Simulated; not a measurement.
## Moving the knobs of a GW run on Sr2GaSbO6 (I4/m)

Aim: change settings of a G0W0 run on Sr2GaSbO6 (I4/m) and see what moves.

Calculated with an electronic-structure code; G0W0 on LDA, plane waves, PAW; PAW set soft_1.

## Step 1: Set-up

It takes space group I4/m (No. 87, tetragonal). Conventional cell: a = 5.595 Å, b = 5.595 Å, c = 8.106 Å, α = 90.00°, β = 90.00°, γ = 90.00°. Sr has 12 O at 2.61 to 3.07 Å nearest. Nearest to Ga lie 6 O at 2.00 to 2.04 Å. Nearest to Sb lie 6 O at 2.01 Å. O has 1 Ga at 2.00 Å and 1 Sb at 2.01 Å and 4 Sr at 2.61 to 3.07 Å nearest. O has 1 Sb at 2.01 Å and 1 Ga at 2.04 Å and 4 Sr at 2.80 Å nearest. Farther neighbours and most contacts between anions are not listed.

The cell and positions are those that the Materials Project relaxed with its own functionals (PBE, PBE+U or r2SCAN), kept fixed. Spin-orbit coupling is left out unless a step names it.

## Step 2: The base run: 4×4×4 mesh, 270 empty bands, screening to 96 eV, PAW set soft_1 files

Now the one-shot GW correction: screening in the RPA, then the self-energy of the levels asked for. This step takes PAW set soft_1 files.

input.yaml

```yaml
crystal:
  lattice:
    - [-2.797294, 2.797294, 4.052986]
    - [2.797294, -2.797294, 4.052986]
    - [2.797294, 2.797294, -4.052986]
  atoms:
    - { symbol: Sr, position: [0.75, 0.25, 0.5] }
    - { symbol: Sr, position: [0.25, 0.75, 0.5] }
    - { symbol: Ga, position: [0.0, 0.0, 0.0] }
    - { symbol: Sb, position: [0.5, 0.5, 0.0] }
    - { symbol: O, position: [0.791948, 0.708613, 0.500561] }
    - { symbol: O, position: [0.291387, 0.791948, 0.083335] }
    - { symbol: O, position: [0.708613, 0.208052, 0.916665] }
    - { symbol: O, position: [0.208052, 0.291387, 0.499439] }
    - { symbol: O, position: [0.747908, 0.747908, 0.0] }
    - { symbol: O, position: [0.252092, 0.252092, 0.0] }
kpoints:
  mp_grid: { grid: [4, 4, 4] }
hamiltonian:
  xc: lda
  pseudopotentials: { kind: paw, paw: { folder: soft_1 }, xc_functional: pbe }
scf:
  occupations: { method: fixed }
gw:
  n_empty_bands: 270
  ecut_chi: 96
  qp_bands: [v3, c3]
  qp_kpoints: band_edges
  screening: { model: contour_deformation }
```

On the command line:

```
$ dft run input.yaml --threads 2 --pin off --max-ram 92160MiB --backend cuda --events-out ev --progress --plain --runs-dir out --devices 1 --max-vram 13GiB
```

Numbers of over 12 decimals in the logs are rounded to 6 here.

The log of the run:

```text
GPUs: using 1 of 1 available (devices: 1).
Engine: dft, x86_64-unknown-linux-gnu
Pseudopotentials: kind: paw
Pseudopotential: Sr, paw, valence charge 10, recommended cutoff 420 eV (normal), soft_1/Sr.paw
Pseudopotential: Ga, paw, valence charge 13, recommended cutoff 420 eV (normal), soft_1/Ga.paw
Pseudopotential: Sb, paw, valence charge 15, recommended cutoff 420 eV (normal), soft_1/Sb.paw
Pseudopotential: O, paw, valence charge 6, recommended cutoff 420 eV (normal), soft_1/O.paw
Functional definition: SPW92
  exchange = slater_x
  correlation = pw_c
device memory: the entry about to start is reckoned to put 1.9 GiB on a device that reports 60.5 GiB free (of which the cap on the GPU budget leaves the run 13.0 GiB)
GPU FFT provider: cuFFT
GPU libraries: cuBLAS 13.8.2, cuFFT 12.4.0, cuSOLVER 12.3.4
Crystal: 10 atoms, lattice volume = 126.856 Å³
Basis set: ecut = 420 eV, 2469 PW (Γ)
Bands: 52, of which v1, the nominal top of the filled ones, is band 42 counted from 1 (41 counted from 0)
Symmetry: 8 space group operations
Space group: I4/m (ITA 87), of the structure as read, at distance tolerance 5.0e-5 Å
k-points: 14 of 64
Non-local potential: Sr, projectors of the file, l = 0: 3, l = 1: 2, l = 2: 2
Non-local potential: Ga, projectors of the file, l = 0: 2, l = 1: 2, l = 2: 3, l = 3: 1
Non-local potential: Sb, projectors of the file, l = 0: 2, l = 1: 2, l = 2: 2, l = 3: 1
Non-local potential: O, projectors of the file, l = 0: 2, l = 1: 2, l = 2: 1
PAW form: soft (Blöchl's): semilocal exchange-correlation on the pseudo side does not see the compensation charge
PAW frozen core: Sr, regenerated for the run's functional, and the local potential with it (the file was generated under x = pbe(κ = 0.804, μ = 0.219515), c = pbe(β = 0.066725))
PAW frozen core: Ga, regenerated for the run's functional, and the local potential with it (the file was generated under x = pbe(κ = 0.804, μ = 0.219515), c = pbe(β = 0.066725))
PAW frozen core: Sb, regenerated for the run's functional, and the local potential with it (the file was generated under x = pbe(κ = 0.804, μ = 0.219515), c = pbe(β = 0.066725))
PAW frozen core: O, regenerated for the run's functional, and the local potential with it (the file was generated under x = pbe(κ = 0.804, μ = 0.219515), c = pbe(β = 0.066725))
PAW one-centre angular grid: Sr, 110 points (default); XC on 64 Gauss nodes
PAW one-centre angular grid: Ga, 590 points (default); XC on 64 Gauss nodes
PAW one-centre angular grid: Sb, 590 points (default); XC on 64 Gauss nodes
PAW one-centre angular grid: O, 110 points (default); XC on 64 Gauss nodes
Initial density: superposition of atomic densities (chi_scale 0.1, normalization cell, long waves kept (reshape's long-wave potential 0.00 eV rms))
[...]
Harris-Foulkes:  -20271.193743 eV  (|F-HF|=5.40e-9)
Internal energy: -20271.193743 eV  (E = F + TS)
E sigma→0 (E₀):  -20271.193743 eV
Fermi energy:    8.937302 eV
--- Per-component energies (eV) ---
  E_band       = -248.907993
  E_kinetic    = 1751.317557
  E_local      = -5872.564894  (includes V_loc(G=0)·N_el)
  E_nonlocal   = 1113.882941
  E_hartree    = 2456.471799
  E_xc         = -930.620166
  E_vxc        = -1002.321950  (∫ρ·V_xc dr)
  E_paw        = -12422.530255  (= ΣΔE_a)
  E_vpaw       = -1152.166319  (= ΣTr[D̂ρ^β])
  E_aug_tail   = 0.004541  (compensation charges beyond the density's cutoff)
  E_ewald      = -6370.612356
  E_core_change = 3.457091  (= ΣΔE_core)
  E_smearing   = -0.000000  (= −TS)
  E_closure    = -0.000000  (closes the sum)
  Σ components = -20271.193743   (vs F -20271.193743, Δ=0.00e0)
--- Band table (eV; the first three rows and the last of 14) ---
  k-point 0: bands = [... 38 lower, 8.3308, 8.3308, 8.9371, 8.9371, 10.1452, 14.3518, 14.5938, 14.7209, ... 6 higher]
  k-point 1: bands = [... 38 lower, 8.1638, 8.3143, 8.3563, 8.9373, 11.5306, 15.1705, 15.4177, 15.4473, ... 6 higher]
  k-point 2: bands = [... 38 lower, 7.8308, 7.8612, 8.0999, 8.9222, 13.2637, 16.0749, 16.0828, 16.2961, ... 6 higher]
  k-point 13: bands = [... 38 lower, 7.8917, 8.1095, 8.1095, 8.9026, 13.4382, 15.7790, 15.8672, 16.0600, ... 6 higher]
--- G₀W₀: contour deformation, 7 samples at zero and on the imaginary axis and 3 off it, 64 q-points, 270 empty bands' worth ---
  eigenvalues of the whole cell's RPA ε∞ on this k-mesh (on a slab, of 1 + 4πα/V) = 4.7061, 4.7181, 4.7181; static W/v taken at q = 0 is 0.212129
  bands read: the sum over 312 bands ends inside a degenerate multiplet in 1 slot, whose members it reads at an even weight; the widest, k=9: bands 312 to 313 (counted from 1) at 1/2 each
  gw.qp_kpoints: band_edges: 14 of 14 stored k-points solved, in 1 pass; an edge of the gap read off the rows below is read off those points alone
  `?` marks the rows in doubt; gw_qp.tsv's column doubts and the gw_qp event give each row's grounds
    ik  band        ε_KS         Σx   Σc(E_QP)       V_xc       Z   E_QP_lin       E_QP  E_QP is
     0    40      8.3308   -25.8235     4.7276   -20.6973  0.7429     7.9286     7.9321  root
     0    41      8.9371   -26.2560     4.9605   -20.8508  0.7467     8.4885     8.4924  root
     0    42      8.9371   -26.2560     4.9605   -20.8508  0.7467     8.4885     8.4924  root
     0    43     10.1452   -16.8430    -2.1225   -20.0201  0.7958    11.2138    11.1998  root
     0    44     14.3518    -6.3148    -4.3792   -11.9013  0.8318    15.5967    15.5592  root ?
     0    45     14.5938    -9.2119    -4.4015   -14.8923  0.8200    15.9020    15.8727  root
     1    40      8.3143   -25.4194     4.9274   -19.9843  0.7424     7.8004     7.8068  root
     1    41      8.3563   -25.7386     4.9078   -20.3744  0.7390     7.8945     7.8999  root
     1    42      8.9373   -26.2581     4.9662   -20.8467  0.7464     8.4882     8.4921  root
[...]
13    42      8.9026   -26.3537     4.8817   -21.0659  0.7432     8.4929     8.4965  root
    13    43     13.4382   -16.7043    -3.8828   -22.1778  0.7748    15.0819    15.0289  root
    13    44     15.7790    -8.4941    -4.3486   -14.2535  0.8105    17.2288    17.1897  root
    13    45     15.8672    -8.8554    -4.4200   -14.6548  0.8113    17.2826    17.2465  root
[key lines of the parts left out:]
SCF converged after 10 iterations
Free energy (F): -20271.193743 eV
```

Run time: 41 s. Hardware: 1 × NVIDIA H100 80GB HBM3 (shared by 6 runs) with 2 threads of AMD EPYC 7R13 (Zen 3), shared host; peak memory 1.5 GiB.

In the SCF lines HF is the Harris–Foulkes energy and dr2 the Hartree energy of the density residual, in eV; the loop may stop once dr2 is under the threshold and the program's other checks hold. Hψ counts applications of the Hamiltonian.

This step gave:

| Property | Result |
| --- | --- |
| bands summed | 312 |
| RPA ε∞ on this mesh (eigenvalues) | 4.706, 4.718, 4.718 |
| plane waves in the screening matrix | 275 |
| q-points in the mesh | 64 |
| G0W0 gap on the mesh | 2.703 eV |
| k of the valence top | -0.5, -0.5, -0.5 |
| k of the conduction bottom | 0, 0, 0 |
| starting gap on the mesh | 1.208 eV |
| Z at the valence top | 0.7432 |
| Z at the conduction bottom | 0.7958 |
| least direct G0W0 gap on the computed points | 2.707 eV |

The gap on the mesh goes from 1.21 eV to 2.70 eV, a correction of +1.50 eV, though a band edge has moved to another state.

## Step 3: Variant: coarser q mesh

input.yaml, as its differences from that of step 2:

```diff
@@ -24,4 +24,4 @@
 gw:
-  n_empty_bands: 270
-  ecut_chi: 96
+  n_empty_bands: 288
+  ecut_chi: 100
   qp_bands: [v3, c3]
@@ -29 +29,2 @@
   screening: { model: contour_deformation }
+  q_mesh: [2, 2, 2]
```

The log of the run:

```text
GPUs: using 1 of 1 available (devices: 1).
[...]
GPU FFT provider: cuFFT
GPU libraries: cuBLAS 13.8.2, cuFFT 12.4.0, cuSOLVER 12.3.4
Crystal: 10 atoms, lattice volume = 126.856 Å³
Basis set: ecut = 420 eV, 2469 PW (Γ)
Bands: 52, of which v1, the nominal top of the filled ones, is band 42 counted from 1 (41 counted from 0)
[... 1 set-up line as in the run before ...]
[...]
k-points: 14 of 64
[...]
GPU buffer pool allocated for 64000 grid points (all kernels)
[...]
SCF iter   1: F=—  HF=-20273.840099 eV  |F-HF|=—  |Δ(HF+E_count)|=         —  Δρ=7.37e-2  dr2=6.78e0  ethr=3.10e-3  ⟨swp⟩=6.8  Hψ=3035  notcnv=0  defer=95
[...]
SCF iter  10: F=-20271.193743 eV  HF=-20271.193743 eV  |F-HF|=5.40e-9  |Δ(HF+E_count)|=   7.17e-8  Δρ=3.24e-6  dr2=1.43e-8  ethr=1.19e-10  ⟨swp⟩=16.1  Hψ=3694  notcnv=0
SCF 1 converged in 10 iterations: F = -20271.193743 eV  dr2 = 1.43e-8
[...]
NSCF: frozen V_eff on 14 k-points
[...]
G₀W₀ screening: q 1/4
[... further progress lines ...]
[...]
SCF converged after 10 iterations
Free energy (F): -20271.193743 eV
[...]
Internal energy: -20271.193743 eV  (E = F + TS)
E sigma→0 (E₀):  -20271.193743 eV
Fermi energy:    8.937302 eV
[...]
--- Band table (eV; the first three rows and the last of 14) ---
  k-point 0: bands = [... 38 lower, 8.3308, 8.3308, 8.9371, 8.9371, 10.1452, 14.3518, 14.5938, 14.7209, ... 6 higher]
  k-point 1: bands = [... 38 lower, 8.1638, 8.3143, 8.3563, 8.9373, 11.5306, 15.1705, 15.4177, 15.4473, ... 6 higher]
  k-point 2: bands = [... 38 lower, 7.8308, 7.8612, 8.0999, 8.9222, 13.2637, 16.0749, 16.0828, 16.2961, ... 6 higher]
  k-point 13: bands = [... 38 lower, 7.8917, 8.1095, 8.1095, 8.9026, 13.4382, 15.7790, 15.8672, 16.0600, ... 6 higher]
[...]
0    40      8.3308   -26.0077     4.8677   -20.6973  0.7380     7.8831     7.8881  root
     0    41      8.9371   -26.4220     5.0856   -20.8508  0.7416     8.4460     8.4515  root
     0    42      8.9371   -26.4220     5.0856   -20.8508  0.7416     8.4460     8.4515  root
     0    43     10.1452   -16.2493    -2.6737   -20.0201  0.7857    11.2717    11.2423  root
     0    44     14.3518    -6.2198    -4.5303   -11.9013  0.8227    15.5487    15.5030  root
     0    45     14.5938    -9.0475    -4.6080   -14.8923  0.8106    15.8717    15.8306  root ?
     1    40      8.3143   -25.4553     4.9478   -19.9843  0.7401     7.7842     7.7912  root
     1    41      8.3563   -25.8374     4.9785   -20.3744  0.7358     7.8652     7.8718  root
     1    42      8.9373   -26.3733     5.0507   -20.8467  0.7418     8.4561     8.4614  root
[...]
3    45     14.9624    -6.7451    -4.5717   -12.5123  0.8184    16.2192    16.1579  root ?
[...]
9    44     15.0142    -7.2984    -4.4427   -12.9767  0.8155    16.2907    16.2498  root ?
[...]
13    42      8.9026   -26.3546     4.8704   -21.0659  0.7395     8.4802     8.4843  root
    13    43     13.4382   -16.6589    -3.9618   -22.1778  0.7774    15.0626    14.9951  root
    13    44     15.7790    -8.4789    -4.4173   -14.2535  0.8062    17.1805    17.1362  root
    13    45     15.8672    -8.8014    -4.5247   -14.6548  0.8056    17.2388    17.1959  root
```

The job ended after 23 s (1 × NVIDIA H100 80GB HBM3 (shared by 6 runs) with 2 threads; peak memory 1.4 GiB; 32 s of CPU time).

Against the base:

| setting | base | variant |
| --- | --- | --- |
| empty bands | 270 | 288 |
| screening cutoff (eV) | 96 | 100 |
| q mesh | - | [2, 2, 2] |

| quantity | variant | base |
| --- | --- | --- |
| starting gap on the mesh | 1.208 | 1.208 |
| G0W0 gap on the mesh | 2.758 | 2.703 |
| least direct G0W0 gap on the computed points | 2.791 | 2.707 |
| Z at the valence top | 0.740 | 0.743 |
| Z at the conduction bottom | 0.786 | 0.796 |

## Step 4: What came out

```
base           : 2.70 eV, 41 s
coarser q mesh : 2.76 eV, 23 s
```

In words: Coarser q mesh: the gap moves by +0.05 eV; such settings are too crude to quote. The variant differs from the base in empty bands, screening cutoff and q mesh together, so the change can't be laid to one of them. All runs here use a coarse mesh and modest cutoffs; they test settings and are not final values. The many-body steps are scalar-relativistic: spin-orbit coupling is not in them.

[Paths, hosts, dates, memory and timing lines, banners, echoed tables and standing remarks are left out of the program output.]

[Logs are printed without paths, hosts, clocks, repeated set-up lines and the standing remarks that a program may print on its own settings, such as how far it seeks lower states.]

[Runs of the session that timed out or met a known fault of the program may be left out.]

[Cells called generated may have been cut or substituted from an entry of the Crystallography Open Database or the Materials Project.]

[Hosts, paths, dates, database ids (printed as entryN), source tags and the programs' standing remarks are cut or masked in the printed files.]
